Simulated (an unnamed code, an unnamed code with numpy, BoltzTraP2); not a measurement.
# O: band edges, effective masses and transport, part 4 of 5

Aim: where do the bands of O have their extrema, how heavy are electrons and holes, and what Seebeck coefficient follows?

unnamed code; DFT LDA, scalar-relativistic, plane waves, PAW.

So far, gap on the ground-state mesh (eV): step 2 (a first look on a coarse mesh) 0.425; step 3 (rough relaxation) 0.764; step 4 (relaxing the structure) 0.867; step 5 (tighter thresholds) 0.871; step 9 (effective masses) 0.871.

**10. Transport from the interpolated bands**

Boltzmann transport with one relaxation time: doping only moves the chemical potential, and τ drops out of the Seebeck and Hall coefficients.

This step: DFT LDA, scalar-relativistic, plane waves, PAW (unnamed code with numpy post-processing).

Numbers from this step:

```
hole density-of-states mass at 300 K     : 2.06 m_e, all valleys
electron density-of-states mass at 300 K : 0.741 m_e, all valleys; rough where light
gap used                                 : 0.8715 eV
```

Rigid bands, constant relaxation time; rows that the mesh does not resolve are left out. Transport, by row, the first 40 of 46 rows:

```csv
T (K),"doping (cm^-3, + holes)",mu - E_VBM (eV),S x (uV/K),S y (uV/K),S z (uV/K),sigma/tau x (1/(Ω m s)),sigma/tau y (1/(Ω m s)),sigma/tau z (1/(Ω m s)),kappa_e/tau x (W/(m K s)),kappa_e/tau y (W/(m K s)),kappa_e/tau z (W/(m K s)),S² sigma/tau x (W/(m K² s)),S² sigma/tau y (W/(m K² s)),S² sigma/tau z (W/(m K² s)),"R_H, B along z (cm³/C)",Lorenz number (1e-8 V²/K²),conductivity mass (m_e),minority/majority carriers,mean S with tau ~ 1/DOS (uV/K)
300,-1.00e21,1.203,-4.4,-36.7,-31.6,8.62e18,3.25e19,4.19e19,5.93e13,2.31e14,2.95e14,1.68e8,4.39e10,4.17e10,-0.00626,2.35,1.02,4.50e-22,1.5
300,-3.00e20,1.054,-47.2,-58.6,-56.1,4.01e18,1.29e19,1.66e19,2.71e13,8.99e13,1.16e14,8.96e9,4.42e10,5.23e10,-0.0209,2.32,0.756,4.90e-19,-17.6
300,-1.00e19,0.8645,-257.5,-262,-262,1.82e17,5.52e17,7.10e17,1.01e12,3.12e12,4.02e12,1.21e10,3.79e10,4.87e10,-0.628,1.88,0.586,2.20e-14,-209.5
300,-3.00e18,0.8298,-357.3,-362.1,-361.7,5.53e16,1.67e17,2.15e17,3.02e11,9.26e11,1.20e12,7.06e9,2.19e10,2.81e10,-2.09,1.85,0.58,2.80e-13,-308.1
300,-1.00e18,0.8003,-450.8,-455.7,-455.2,1.85e16,5.58e16,7.18e16,1.00e11,3.08e11,3.99e11,3.76e9,1.16e10,1.49e10,-6.28,1.84,0.578,2.70e-12,-401.3
300,-1.00e17,0.7403,-648.7,-653.7,-653.1,1.85e15,5.59e15,7.19e15,1.00e10,3.07e10,3.98e10,7.80e8,2.39e9,3.07e9,-62.8,1.84,0.578,2.70e-10,-599.1
300,1.00e17,0.1709,796.7,786.8,793.4,5.92e14,2.72e15,2.06e15,3.82e9,1.52e10,1.36e10,3.76e8,1.68e9,1.30e9,60,2.02,1.57,2.70e-10,723.6
300,1.00e18,0.1112,598.4,588.5,595.1,5.92e15,2.72e16,2.06e16,3.82e10,1.52e11,1.36e11,2.12e9,9.40e9,7.30e9,6,2.03,1.57,2.70e-12,525.3
300,3.00e18,0.0826,504.1,494.1,500.7,1.78e16,8.14e16,6.18e16,1.15e11,4.55e11,4.09e11,4.51e9,1.99e10,1.55e10,2,2.03,1.58,3.00e-13,431
300,1.00e19,0.0507,401.4,391.3,398.1,5.90e16,2.70e17,2.05e17,3.84e11,1.52e12,1.37e12,9.51e9,4.14e10,3.26e10,0.598,2.04,1.58,2.60e-14,328.4
300,3.00e19,0.0202,309.7,299.2,306.6,1.76e17,8.05e17,6.12e17,1.16e12,4.57e12,4.15e12,1.69e10,7.21e10,5.75e10,0.199,2.07,1.59,2.70e-15,237
300,1.00e20,-0.0181,215.8,204.3,213.7,5.76e17,2.61e18,1.99e18,3.96e12,1.53e13,1.43e13,2.68e10,1.09e11,9.08e10,0.0588,2.16,1.63,1.80e-16,143.1
300,3.00e20,-0.0641,145,131.3,147.9,1.66e18,7.28e18,5.64e18,1.23e13,4.49e13,4.48e13,3.48e10,1.25e11,1.23e11,0.0186,2.33,1.74,1.00e-17,68.1
300,1.00e21,-0.1332,97,75.1,111.3,4.98e18,1.91e19,1.75e19,3.78e13,1.21e14,1.39e14,4.69e10,1.08e11,2.17e11,0.00451,2.39,2.03,2.10e-19,12.4
600,-1.00e21,1.187,-23.1,-69.4,-61.6,8.06e18,3.09e19,3.96e19,1.04e14,4.21e14,5.27e14,4.31e9,1.49e11,1.50e11,-0.00652,2.23,1.08,3.00e-11,-5.1
600,-3.00e20,1.033,-87.7,-114.8,-110.7,3.60e18,1.20e19,1.54e19,4.23e13,1.56e14,1.99e14,2.77e10,1.58e11,1.89e11,-0.0216,2.14,0.818,2.00e-9,-47
600,-1.00e20,0.9329,-160.8,-179.5,-176.9,1.42e18,4.50e18,5.80e18,1.55e13,5.48e13,7.01e13,3.66e10,1.45e11,1.82e11,-0.0646,2,0.721,4.20e-8,-113.3
600,-3.00e19,0.8519,-254.1,-269.7,-267.8,4.54e17,1.42e18,1.84e18,4.77e12,1.66e13,2.12e13,2.93e10,1.04e11,1.32e11,-0.215,1.91,0.683,6.70e-7,-203.7
600,-1.00e19,0.7892,-345.4,-360.2,-358.3,1.55e17,4.83e17,6.22e17,1.60e12,5.52e12,7.07e12,1.84e10,6.26e10,7.99e10,-0.645,1.88,0.671,6.70e-6,-293.9
600,-3.00e18,0.7249,-447.8,-462.3,-460.6,4.68e16,1.46e17,1.88e17,4.83e11,1.66e12,2.13e12,9.37e9,3.12e10,3.98e10,-2.15,1.88,0.667,7.80e-5,-396
600,-1.00e18,0.6675,-541.6,-556,-554.4,1.56e16,4.87e16,6.27e16,1.68e11,5.82e11,7.37e11,4.59e9,1.51e10,1.93e10,-6.43,1.95,0.666,7.10e-4,-490
600,-1.00e17,0.5515,-692.3,-702.4,-711.9,1.70e15,5.33e15,6.81e15,9.15e10,3.34e11,3.47e11,8.16e8,2.63e9,3.45e9,-57.3,9.31,-,0.062,-676
600,1.00e17,0.4081,646.2,642.2,606.6,6.57e14,2.45e15,2.39e15,2.01e11,6.21e11,8.04e11,2.74e8,1.01e9,8.80e8,16.9,49.3,-,0.062,-48.2
600,1.00e18,0.2923,725.9,694.9,740.3,5.19e15,2.00e16,1.86e16,9.79e10,2.71e11,3.88e11,2.74e9,9.65e9,1.02e10,5.38,2.89,1.93,7.10e-4,605.1
600,3.00e18,0.2354,634.7,603.3,649.8,1.55e16,5.98e16,5.55e16,2.28e11,6.15e11,8.99e11,6.26e9,2.18e10,2.34e10,1.81,2.22,1.94,7.90e-5,527.8
600,1.00e19,0.1728,531.7,500.2,547,5.17e16,1.99e17,1.85e17,7.36e11,1.97e12,2.89e12,1.46e10,4.97e10,5.53e10,0.543,2.15,1.94,7.00e-6,426.4
600,3.00e19,0.1151,438.2,406.5,453.8,1.55e17,5.92e17,5.53e17,2.19e12,5.87e12,8.62e12,2.97e10,9.79e10,1.14e11,0.18,2.14,1.95,7.70e-7,332.9
600,1.00e20,0.0497,338.3,306,354.6,5.12e17,1.93e18,1.83e18,7.23e12,1.93e13,2.84e13,5.85e10,1.81e11,2.30e11,0.0533,2.14,1.98,6.50e-8,232.7
600,3.00e20,-0.0152,253.3,219.7,271.3,1.50e18,5.45e18,5.42e18,2.10e13,5.52e13,8.24e13,9.64e10,2.63e11,3.99e11,0.0171,2.14,2.05,6.20e-9,147.5
600,1.00e21,-0.0995,174,137.8,194.1,4.76e18,1.52e19,1.76e19,6.29e13,1.60e14,2.48e14,1.44e11,2.89e11,6.64e11,0.0046,2.09,2.25,3.60e-10,74.2
900,-1.00e21,1.158,-58.3,-106,-94.8,7.30e18,2.84e19,3.60e19,1.40e14,5.91e14,6.84e14,2.48e10,3.19e11,3.23e11,-0.0069,2.19,1.18,2.30e-7,-19.1
900,-3.00e20,0.9952,-126.1,-165.2,-157.8,3.08e18,1.07e19,1.37e19,5.08e13,2.05e14,2.49e14,4.91e10,2.92e11,3.42e11,-0.0228,2.04,0.922,6.10e-6,-81.4
900,-1.00e20,0.8804,-207.4,-240.1,-234.3,1.18e18,3.93e18,5.05e18,1.83e13,7.21e13,8.85e13,5.07e10,2.27e11,2.77e11,-0.0681,1.96,0.832,8.10e-5,-159.1
900,-3.00e19,0.7748,-304.8,-335.1,-329.8,3.74e17,1.23e18,1.58e18,5.89e12,2.27e13,2.81e13,3.48e10,1.38e11,1.72e11,-0.226,1.98,0.797,0.001,-255.5
900,-1.00e19,0.6865,-392,-422.3,-417.2,1.28e17,4.20e17,5.40e17,2.75e12,9.90e12,1.25e13,1.97e10,7.49e10,9.39e10,-0.666,2.57,0.785,0.0097,-346.6
900,-3.00e18,0.5986,-442.3,-478.9,-473.4,4.35e16,1.42e17,1.82e17,3.17e12,9.96e12,1.31e13,8.51e9,3.26e10,4.08e10,-1.9,7.91,-,0.092,-436.5
900,-1.00e18,0.5431,-364.5,-418.9,-411.8,2.36e16,7.67e16,9.80e16,5.02e12,1.52e13,2.03e13,3.14e9,1.35e10,1.66e10,-3.1,22.7,-,0.38,-478.4
900,-1.00e17,0.5098,-213.7,-286.2,-275.8,1.80e16,5.80e16,7.37e16,6.40e12,1.93e13,2.61e13,8.21e8,4.75e9,5.60e9,-3.33,38.5,-,0.91,-482.4
900,1.00e17,0.5021,-165.2,-241.8,-230.1,1.72e16,5.53e16,7.01e16,6.68e12,2.02e13,2.73e13,4.69e8,3.24e9,3.71e9,-3.24,42.2,-,0.91,-478.9
900,1.00e18,0.4688,82.5,-4.3,16,1.56e16,4.97e16,6.23e16,7.33e12,2.23e13,3.04e13,1.06e8,903000,15900000,-2.17,52.3,-,0.38,-432.3
```

Mean of the diagonal. Seebeck coefficient against p-type doping:

```csv
p-type doping (cm^-3),300 K (μV/K),600 K (μV/K),900 K (μV/K)
1.0e17,792,632,-212
1.0e18,594,720,31.4
3.0e18,500,629,406
1.0e19,397,526,559
3.0e19,305,433,499
1.0e20,211,333,401
3.0e20,141,248,310
1.0e21,94.5,169,217
```

The density of states has structure finer than the step of the table below, so its rows give means over 0.1 eV, whole bins alone (the curve runs from -1.5 to 2.36 eV). Peaks (eV: height): -1.18: 4.12, -0.70: 2.95, 1.66: 6.26, 2.18: 6.21.

Density of states against energy, zero at the valence-band maximum; means over each step:

energy (eV), density of states (states/eV/cell) and a bar:
```
     -1.4       2.25 ############
     -1.3       2.59 #############
     -1.2       3.54 ##################
     -1.1       3.46 ##################
     -1.0       2.93 ###############
     -0.9       2.85 ###############
     -0.8       2.63 ##############
     -0.7       2.57 #############
     -0.6       2.50 #############
     -0.5       2.34 ############
     -0.4       2.03 ##########
     -0.3       1.84 #########
     -0.2       1.24 ######
     -0.1       0.39 ##
      0.0       0.06 
      0.1       0.00 
      0.2       0.00 
      0.3       0.00 
      0.4       0.00 
      0.5       0.00 
      0.6       0.00 
      0.7       0.00 
      0.8       0.00 
      0.9       0.03 
      1.0       0.09 
      1.1       0.16 #
      1.2       0.30 ##
      1.3       0.42 ##
      1.4       0.59 ###
      1.5       1.31 #######
      1.6       3.03 ################
      1.7       4.34 ######################
      1.8       3.01 ###############
      1.9       3.26 #################
      2.0       4.37 ######################
      2.1       5.83 ##############################
      2.2       5.77 ##############################
      2.3       4.14 #####################
```

The hot, lightly doped rows show conduction by both carriers. Its onset is set by the gap, which a semilocal level does not get right.

Settings: bands on 10×10×12 points, 2113 star functions (5 a point), sums on 50×50×70; no shift of the gap.

The thermal density-of-states mass of electrons, 0.74 mₑ, agrees with 0.69 mₑ from the curvature and the valley count.

Wall times in the study that this comes from, which may hold more runs than are used here (unnamed code, LDA, O, 4 atoms, cutoff 420 eV), all on 2 threads of Arm Neoverse V2, shared host:

| run | k-mesh | dense mesh | runs | wall time |
| --- | --- | --- | --- | --- |
| SCF | 6×6×6 | – | 1 | 1.1 s |
| cell relaxation | 6×6×6 | – | 1 | 8.4 s |
| cell relaxation | 8×8×10 | – | 2 | 53 to 54 s each |
| SCF, dense-mesh levels and bands, from a saved state | 8×8×10 | 10×10×12 | 1 | 7.3 s |
| SCF and states at listed k-points, from a saved state | 8×8×10 | – | 3 | 3 to 5.2 s each |

(Part 4 of 5 ends here.)

[Launcher and loader lines and one remark on files are left out of these logs.]

[Logs are printed without paths, hosts, clocks, repeated set-up lines and the standing remarks that a program may print on its own settings, such as how far it seeks lower states.]

[Hosts, paths, dates, database ids (printed as entryN), source tags and the programs' standing remarks are cut or masked in the printed files.]
